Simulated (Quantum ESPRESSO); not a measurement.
Computed results, one entry a study.

### LiCl (Fm-3m): zone-centre phonons

It takes space group Fm-3m (No. 225, cubic). Conventional cell: a = 4.964 Å, b = 4.964 Å, c = 4.964 Å, α = 90.00°, β = 90.00°, γ = 90.00°. Li has 6 Cl at 2.48 Å nearest. Cl has 6 Li at 2.48 Å nearest. Farther neighbours and most contacts between anions are not listed.

```xyz
2
Lattice="-2.4822 0.0000 2.4822 0.0000 2.4822 2.4822 -2.4822 2.4822 0.0000" Properties=species:S:1:pos:R:3 pbc="T T T"
Li    0.0000    0.0000    0.0000
Cl   -2.4822    2.4822    2.4822
```

* method: DFT LDA, scalar-relativistic, plane waves, PseudoDojo norm-conserving pseudopotentials
* program: Quantum ESPRESSO 7.5
* settings of one run: cutoff 81 Ry, 8×8×8 k-mesh, fixed occupations, response threshold 1.00e-18, field response on, q point (0, 0, 0)
* notes: The database entry behind the starting cell differs from later determinations by our own check (0.1 to 0.3 % short, probably kX units). These are harmonic frequencies at zero temperature: anharmonic shifts and linewidths and thermal expansion are left out.
* space group after relaxation: Fm-3m
* volume per atom: 15.3 Å³
* gap on the k-mesh: 6.49 eV
* highest optical zone-centre mode (no LO-TO term): 228.6 cm⁻¹
* highest mode moved by the LO-TO term: 412.9 cm⁻¹
* mean high-frequency dielectric constant: 3.19
* largest Born charge in size (third of the trace): 1.17 e
* mean static dielectric constant: 10.4
* imaginary optical modes at the zone centre (no q mesh in this session): none

At the LDA level the optical modes of LiCl (Fm-3m) at the zone centre (no LO-TO term) lie at 229 cm⁻¹. Along the directions run, the highest mode that the macroscopic field moves lies at 413 cm⁻¹.

Wall times in the study that this comes from, which may hold more runs than are used here (LDA, LiCl, 2 atoms), on shared hosts:

| program | run | k-mesh | cutoff | hardware | runs | wall time |
| --- | --- | --- | --- | --- | --- | --- |
| Quantum ESPRESSO's pw.x | SCF | 6×6×6 | 81 Ry | 4 MPI ranks of Arm Neoverse V1 | 1 | 2.1 s |
| Quantum ESPRESSO's pw.x | cell relaxation | 8×8×8 | 97 Ry | 4 MPI ranks of Arm Neoverse V1 | 1 | 28 s |
| Quantum ESPRESSO's pw.x | SCF | 8×8×8 | 81 Ry | 4 MPI ranks of Arm Neoverse V1 | 5 | 3.5 to 3.8 s each |
| Quantum ESPRESSO's ph.x | phonons by linear response | 8×8×8 | 81 Ry | 4 MPI ranks of Arm Neoverse V1 | 5 | 46 to 48 s each |
| Quantum ESPRESSO's dynmat.x | zone-centre modes, IR and Raman | 8×8×8 | 81 Ry | 1 thread of Arm Neoverse V1 | 2 | 0.46 to 0.47 s each |

Each time is that of one step. Some steps read the files of earlier runs, which need not all be listed here.

[Host names and launcher messages were left out of these logs when they were recorded.]

[Logs are printed without paths, hosts, clocks, repeated set-up lines and the standing remarks that a program may print on its own settings, such as how far it seeks lower states.]

[Hosts, paths, dates, database ids (printed as entryN), source tags and the programs' standing remarks are cut or masked in the printed files.]
